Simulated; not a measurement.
**Optical response of SnS2 (Berndtite-2T)**

Wanted: where SnS2 (Berndtite-2T) starts to absorb, how strongly, and its refractive index. The cell comes from an older database entry, whose edges can differ from later determinations, mostly by under a per cent.

Method: DFT, PBE, plane-wave PAW, default files, scalar-relativistic, independent-particle optical response without local fields.

The database entry behind the starting cell differs from later determinations by our own check (c about 0.5 % short), so it need not match the best structure at ambient conditions.

## Step 1: Set-up

It takes space group P-3m1 (No. 164, trigonal). Conventional cell: a = 3.639 Å, b = 3.639 Å, c = 5.868 Å, α = 90.00°, β = 90.00°, γ = 120.00°. Nearest to Sn lie 6 S at 2.56 Å. S has 3 Sn at 2.56 Å nearest. Farther neighbours and most contacts between anions are not listed.

## Step 2: Ground state and bands

First the ground state: is it a metal or has it a gap?

This step: DFT, PBE, plane-wave PAW, default files, scalar-relativistic, ground state.

The input, input.yaml:

```yaml
crystal:
  lattice:
    - [3.639, 0.0, 0.0]
    - [-1.8195, 3.1514664444, 0.0]
    - [0.0, 0.0, 5.868]
  atoms:
    - { symbol: Sn, position: [0.0, 0.0, 0.0] }
    - { symbol: S, position: [0.6666666667, 0.3333333333, 0.75] }
    - { symbol: S, position: [0.3333333333, 0.6666666667, 0.25] }
kpoints:
  mp_grid: { grid: [7, 7, 4] }
  band_path:
    path:
      - [[0.0, 0.0, 0.0], [0.5, 0.0, 0.0], [0.33333333, 0.33333333, 0.0], [0.0, 0.0, 0.0], [0.0, 0.0, 0.5], [0.5, 0.0, 0.5], [0.33333333, 0.33333333, 0.5], [0.0, 0.0, 0.5]]
      - [[0.5, 0.0, 0.5], [0.5, 0.0, 0.0]]
      - [[0.33333333, 0.33333333, 0.0], [0.33333333, 0.33333333, 0.5]]
    npoints: 6
scf:
  occupations: { method: fermi_dirac, width: 0.05 }
  n_extra_bands: 7
hamiltonian:
  xc: pbe
  pseudopotentials: { kind: paw }
output:
  forces: true
  stress: true
  populations: true
  write_bands: true
  write_density: true
  write_potential: true
  elf: true
  volumetric_format: npy
```

Launch:

```
$ dft run input.yaml --threads 4 --pin off --max-ram 8192MiB --backend cpu --events-out ev --progress --plain --runs-dir out
```

Numbers of over 12 decimals in the logs are rounded to 6 here.

The program printed:

```text
scf.n_extra_bands = 7 over 13 filled bands (N_el = 26.0): the run solves 20 bands
Engine: dft, aarch64-unknown-linux-gnu
Pseudopotentials: kind: paw
Pseudopotential: Sn, paw, valence charge 14, recommended cutoff 420 eV (normal), Sn.paw
Pseudopotential: S, paw, valence charge 6, recommended cutoff 420 eV (normal), S.paw
Functional definition: PBE
  parameter kappa = 0.804
  parameter beta = 0.066725
  exchange = pbe_x(kappa = kappa, mu = beta*pi^2/3)
  correlation = pbe_c(beta = beta)
Crystal: 3 atoms, lattice volume = 67.295 Å³
Basis set: ecut = 420 eV, 1315 PW (Γ), exchange–correlation on 50×50×80 points (8 copies of the dense FFT grid, shifted against one another)
Bands: 20, of which v1, the nominal top of the filled ones, is band 13 counted from 1 (12 counted from 0)
Symmetry: 12 space group operations
Space group: P-3m1 (ITA 164), of the structure as read, at distance tolerance 4.1e-5 Å
k-points: 28 of 196
Non-local potential: Sn, projectors of the file, l = 0: 2, l = 1: 2, l = 2: 2, l = 3: 2
Non-local potential: S, projectors of the file, l = 0: 2, l = 1: 2, l = 2: 2
PAW form: soft (Blöchl's): semilocal exchange-correlation on the pseudo side does not see the compensation charge
PAW one-centre angular grid: Sn, 590 points (default); XC on 64 Gauss nodes
PAW one-centre angular grid: S, 110 points (default); XC on 64 Gauss nodes
Initial density: superposition of atomic densities (neutral atoms: chi_scale 0, normalization atom), corrected by the library's trained network
Initial wavefunctions: pseudopotential atomic-orbital guess
Functional: x = pbe(κ = 0.804, μ = 0.219515), c = pbe(β = 0.066725)
SCF iter   1: F=—  HF=-7829.398137 eV  |F-HF|=—  |Δ(HF+E_count)|=         —  Δρ=1.15e-3  dr2=6.70e-4  ethr=1.77e-3  ⟨swp⟩=6.1  Hψ=3177  notcnv=0  defer=11
preconditioner: auto → Resta (q_TF=auto, 2.328 Å⁻¹)  ε∞=2.7  [insulator: Δε(μ)=1.456 eV  Ē_g=17.797 eV  σ=0.050 eV  W_gap=1.00  n_scr=22 (ndim 8)  ℏωp=23.1 eV  f_vac=0.022  D(μ)=0.00/eV (n_scr^D=0)  ε∞_Penn≈2.7]
SCF iter   2: F=—  HF=-7829.397480 eV  |F-HF|=—  |Δ(HF+E_count)|=   6.57e-4  Δρ=6.26e-4  dr2=2.86e-4  ethr=2.58e-6  ⟨swp⟩=2.0  Hψ=1153  notcnv=0  defer=24
SCF iter   3: F=—  HF=-7829.397613 eV  |F-HF|=—  |Δ(HF+E_count)|=   1.33e-4  Δρ=3.70e-4  dr2=5.81e-5  ethr=1.10e-6  ⟨swp⟩=2.0  Hψ=866  notcnv=0  defer=24
SCF iter   4: F=—  HF=-7829.397682 eV  |F-HF|=—  |Δ(HF+E_count)|=   6.89e-5  Δρ=1.55e-4  dr2=1.13e-5  ethr=2.23e-7  ⟨swp⟩=2.0  Hψ=642  notcnv=0  defer=24
SCF iter   5: F=—  HF=-7829.397679 eV  |F-HF|=—  |Δ(HF+E_count)|=   3.35e-6  Δρ=1.89e-5  dr2=5.89e-7  ethr=4.36e-8  ⟨swp⟩=2.0  Hψ=866  notcnv=0  defer=24
SCF iter   6: F=-7829.397679 eV  HF=-7829.397679 eV  |F-HF|=2.65e-8  |Δ(HF+E_count)|=   1.16e-7  Δρ=4.84e-6  dr2=1.52e-8  ethr=3.85e-10  ⟨swp⟩=11.4  Hψ=4037  notcnv=0
SCF 1 converged in 6 iterations: F = -7829.397679 eV  dr2 = 1.52e-8
  greatest PAW one-centre occupation: 0.993 electrons in one spin orbital (limit 2), on the Sn atom at site 0 (counted from 0), in its partial waves of l = 2
NSCF: frozen V_eff on 57 k-points
SCF converged after 6 iterations
Free energy (F): -7829.397679 eV
Harris-Foulkes:  -7829.397679 eV  (|F-HF|=2.65e-8)
Internal energy: -7829.397679 eV  (E = F + TS)
E sigma→0 (E₀):  -7829.397679 eV
Entropy (-TS):   -0.000000 eV (-0.000 meV/atom)
Fermi energy:    7.383935 eV
--- Per-component energies (eV) ---
  E_band       = -116.166062
  E_kinetic    = 401.783615
  E_local      = -1579.597995  (includes V_loc(G=0)·N_el)
  E_nonlocal   = 27.146580
  E_hartree    = 839.564974
  E_xc         = -575.199106
  E_vxc        = -269.426232  (∫ρ·V_xc dr)
  E_paw        = -5343.437845  (= ΣΔE_a)
  E_vpaw       = -375.203440  (= ΣTr[D̂ρ^β])
  E_aug_tail   = 0.000003  (compensation charges beyond the density's cutoff)
  E_ewald      = -1599.657904
  E_smearing   = -0.000000  (= −TS)
  E_closure    = -0.000000  (closes the sum)
  Σ components = -7829.397679   (vs F -7829.397679, Δ=0.00e0)
--- Forces (eV/Å), atoms counted from 1 ---
  atom   1  Sn     0.00000000    -0.00000000     0.00000000
  atom   2  S      0.00000000    -0.00000000    -0.24712057
  atom   3  S      0.00000000     0.00000000     0.24712057
  max |Σ_I F_I| component: 7.40e-17 eV/Å
--- Stress (GPa, compression-positive) ---
        4.433744       0.000000       0.000000
        0.000000       4.433744       0.000000
        0.000000       0.000000       4.029226
  P = ⅓ Tr σ = 4.2989 GPa (42.989 kbar)
--- Band table (eV; the first three rows and the last of 28) ---
  k-point 0: bands = [... 9 lower, 5.9937, 6.2730, 6.2730, 6.6530, 8.6265, 10.3000, 12.0884, 12.0884, ... 3 higher]
  k-point 1: bands = [... 9 lower, 5.9422, 5.9422, 6.3500, 6.3500, 9.3177, 10.3454, 11.9532, 11.9532, ... 3 higher]
  k-point 2: bands = [... 9 lower, 5.9054, 5.9054, 6.4126, 6.4126, 9.7838, 10.3835, 11.8265, 11.8265, ... 3 higher]
  k-point 27: bands = [... 9 lower, 2.7396, 3.4223, 6.1520, 6.3153, 9.6249, 11.9026, 12.2853, 13.6667, ... 3 higher]
--- Löwdin populations: 3 sites ---
  site symbol       q [e]
     0     Sn     13.1988
     1      S      6.3258
     2      S      6.3258
  spilling = 0.005754 (of n_electrons = 26.000000)
```

The job ended after 1.2 s (4 threads of Arm Neoverse V1, shared host; peak memory 0.42 GiB; 4.1 s of CPU time).

Reading the cycles: dr2 is the Hartree energy of the density residual (eV), the measure of convergence; HF is the Harris–Foulkes estimate of the energy, which meets the free energy F at convergence.

This step gave:

```
free energy                  : -7829.3977 eV
Fermi energy                 : 7.384 eV
gap by band count            : 1.457 eV
electrons                    : 26
symmetry operations          : 12
pressure                     : 4.299 GPa
volume                       : 67.30 Å³
gap on the path              : 1.423 eV
least direct gap on the path : 1.947 eV
```

There is a gap, 1.42 eV on the path, so no carriers' term is needed. The cell is left with a pressure of 4.3 GPa and forces up to 0.25 eV/Å, as it stands unrelaxed at this level.

Electronic bands along the path, in eV, zero at the Fermi level; v1 is the highest filled band, c1 the lowest empty one:

| point | v4 | v3 | v2 | v1 | c1 | c2 | c3 | c4 |
| --- | --- | --- | --- | --- | --- | --- | --- | --- |
| Γ | -1.39 | -1.11 | -1.11 | -0.73 | 1.24 | 2.92 | 4.70 | 4.70 |
| halfway | -2.93 | -2.62 | -0.92 | -0.89 | 1.89 | 3.97 | 5.45 | 5.58 |
| M | -3.50 | -3.31 | -1.78 | -1.04 | 0.99 | 3.74 | 5.19 | 5.39 |
| halfway | -3.94 | -3.46 | -1.93 | -1.83 | 1.38 | 5.08 | 5.34 | 6.04 |
| K | -4.32 | -3.98 | -2.16 | -2.16 | 1.31 | 6.25 | 6.25 | 7.03 |
| halfway | -4.05 | -2.03 | -1.91 | -0.89 | 2.07 | 4.99 | 5.05 | 5.74 |
| Γ | -1.39 | -1.11 | -1.11 | -0.73 | 1.24 | 2.92 | 4.70 | 4.70 |
| halfway | -1.44 | -1.44 | -1.03 | -1.03 | 1.93 | 2.96 | 4.57 | 4.57 |
| A | -1.48 | -1.48 | -0.97 | -0.97 | 2.40 | 3.00 | 4.44 | 4.44 |
| halfway | -2.48 | -2.36 | -2.06 | -1.14 | 1.63 | 4.42 | 5.55 | 5.70 |
| L | -3.15 | -2.56 | -1.48 | -1.39 | 0.77 | 3.95 | 4.80 | 5.62 |
| halfway | -4.20 | -3.33 | -1.31 | -1.13 | 1.65 | 4.47 | 5.19 | 5.56 |
| H | -4.84 | -4.36 | -1.09 | -1.09 | 2.35 | 4.63 | 4.63 | 6.37 |
| halfway | -3.37 | -2.50 | -1.60 | -1.50 | 2.05 | 4.63 | 5.62 | 5.70 |
| A | -1.48 | -1.48 | -0.97 | -0.97 | 2.40 | 3.00 | 4.44 | 4.44 |
| jump to L | -3.15 | -2.56 | -1.48 | -1.39 | 0.77 | 3.95 | 4.80 | 5.62 |
| halfway | -3.24 | -3.10 | -1.46 | -1.21 | 0.74 | 3.83 | 5.50 | 5.78 |
| M | -3.50 | -3.31 | -1.78 | -1.04 | 0.99 | 3.74 | 5.19 | 5.39 |
| jump to K | -4.32 | -3.98 | -2.16 | -2.16 | 1.31 | 6.25 | 6.25 | 7.03 |
| halfway | -4.62 | -4.17 | -1.61 | -1.61 | 1.80 | 5.38 | 5.38 | 6.71 |
| H | -4.84 | -4.36 | -1.09 | -1.09 | 2.35 | 4.63 | 4.63 | 6.37 |

ELF in the ac plane at fractional y = 0.000, with atoms of Sn within 0.2 Å of it. It is the smooth field of the valence electrons, not physical close to the nuclei.

Values, 22 rows by 14 columns, each cell a mean:
```
0.01 0.03 0.13 0.25 0.24 0.23 0.20 0.18 0.21 0.23 0.24 0.23 0.09 0.02
0.07 0.12 0.21 0.26 0.27 0.33 0.34 0.33 0.34 0.32 0.26 0.25 0.19 0.10
0.23 0.24 0.25 0.27 0.37 0.49 0.53 0.53 0.52 0.46 0.34 0.26 0.25 0.24
0.24 0.23 0.24 0.35 0.51 0.63 0.67 0.68 0.66 0.60 0.47 0.30 0.24 0.23
0.18 0.19 0.24 0.39 0.56 0.68 0.72 0.73 0.72 0.66 0.53 0.33 0.22 0.19
0.11 0.13 0.19 0.37 0.56 0.70 0.75 0.75 0.74 0.67 0.53 0.30 0.17 0.12
0.05 0.06 0.12 0.31 0.52 0.68 0.74 0.76 0.73 0.65 0.48 0.23 0.10 0.06
0.02 0.03 0.08 0.23 0.43 0.61 0.69 0.71 0.68 0.57 0.39 0.17 0.06 0.03
0.01 0.02 0.04 0.12 0.24 0.38 0.47 0.49 0.45 0.34 0.21 0.08 0.03 0.01
0.01 0.01 0.02 0.04 0.08 0.12 0.16 0.17 0.15 0.11 0.07 0.03 0.01 0.01
0.00 0.01 0.01 0.02 0.03 0.04 0.05 0.05 0.05 0.04 0.03 0.02 0.01 0.01
0.01 0.01 0.01 0.03 0.06 0.09 0.11 0.12 0.11 0.08 0.05 0.03 0.01 0.01
0.01 0.01 0.03 0.09 0.19 0.30 0.38 0.40 0.36 0.28 0.17 0.07 0.03 0.01
0.02 0.03 0.06 0.19 0.38 0.55 0.65 0.66 0.63 0.51 0.34 0.14 0.05 0.02
0.04 0.06 0.11 0.29 0.51 0.67 0.74 0.75 0.72 0.63 0.46 0.22 0.09 0.05
0.09 0.11 0.17 0.35 0.56 0.70 0.75 0.76 0.74 0.67 0.52 0.28 0.15 0.10
0.17 0.18 0.23 0.39 0.57 0.69 0.73 0.74 0.73 0.67 0.53 0.33 0.21 0.17
0.22 0.22 0.24 0.36 0.52 0.64 0.69 0.69 0.68 0.62 0.49 0.31 0.23 0.22
0.25 0.26 0.25 0.29 0.42 0.54 0.59 0.59 0.58 0.52 0.39 0.26 0.25 0.26
0.11 0.15 0.23 0.26 0.29 0.37 0.39 0.38 0.39 0.35 0.28 0.25 0.21 0.14
0.01 0.04 0.14 0.25 0.24 0.25 0.22 0.20 0.23 0.25 0.25 0.23 0.11 0.03
0.00 0.01 0.10 0.25 0.23 0.20 0.15 0.13 0.17 0.21 0.24 0.21 0.06 0.01
```
Atoms in or near the plane, at fractional coordinates: Sn at (0.00, 0.00).

Electrostatic potential energy in the ac plane at fractional y = 0.000, with atoms of Sn within 0.2 Å of it. With pseudopotentials it is smooth inside the atoms' cores, unlike the true potential.

Values in eV, 22 rows by 14 columns, each cell a mean:
```
 25  23   3 -11  -3   5   8   9   8   4  -5 -10   9  24
 13   5  -8  -9   1   6   8   9   8   5  -1 -10  -6   9
 -9 -11  -9  -1   4   7   8   8   8   7   4  -4 -10 -10
 -5  -3   1   5   7   7   7   7   7   7   7   4   0  -4
  4   5   7   8   8   7   6   5   6   7   8   8   6   5
  9   9   9  10   9   8   6   5   6   8   9  10   9   9
 11  11  11  11  10   9   7   7   8   9  10  11  11  11
 12  12  12  11  11  10   9   9  10  10  11  12  12  12
 12  12  12  12  12  11  11  11  11  12  12  12  12  12
 12  13  13  12  12  12  12  12  12  12  12  12  13  12
 13  13  13  13  13  12  12  12  12  12  13  13  13  13
 13  13  13  13  12  12  12  12  12  12  12  13  13  13
 12  12  12  12  12  12  11  11  11  12  12  12  12  12
 12  12  12  12  11  11  10  10  10  11  11  12  12  12
 11  11  11  11  10   9   8   7   8   9  10  11  11  11
  9  10  10  10   9   8   6   6   7   8   9  10  10  10
  6   7   8   8   8   7   6   5   6   8   8   8   7   6
 -3  -1   2   6   7   7   7   6   7   7   7   5   2  -2
-11 -11  -7   1   5   7   8   8   8   7   5  -1  -8 -11
  6  -1 -10  -7   2   7   8   9   8   6   0 -10  -8   2
 25  21   0 -11  -2   6   8   9   8   4  -4 -10   6  23
 25  25   8 -11  -4   5   8   9   8   3  -7  -9  14  25
```
Atoms in or near the plane, at fractional coordinates: Sn at (0.00, 0.00).

[end of part 1 of 2]

[Logs are printed without paths, hosts, clocks, repeated set-up lines and the standing remarks that a program may print on its own settings, such as how far it seeks lower states.]

[Hosts, paths, dates, database ids (printed as entryN), source tags and the programs' standing remarks are cut or masked in the printed files.]
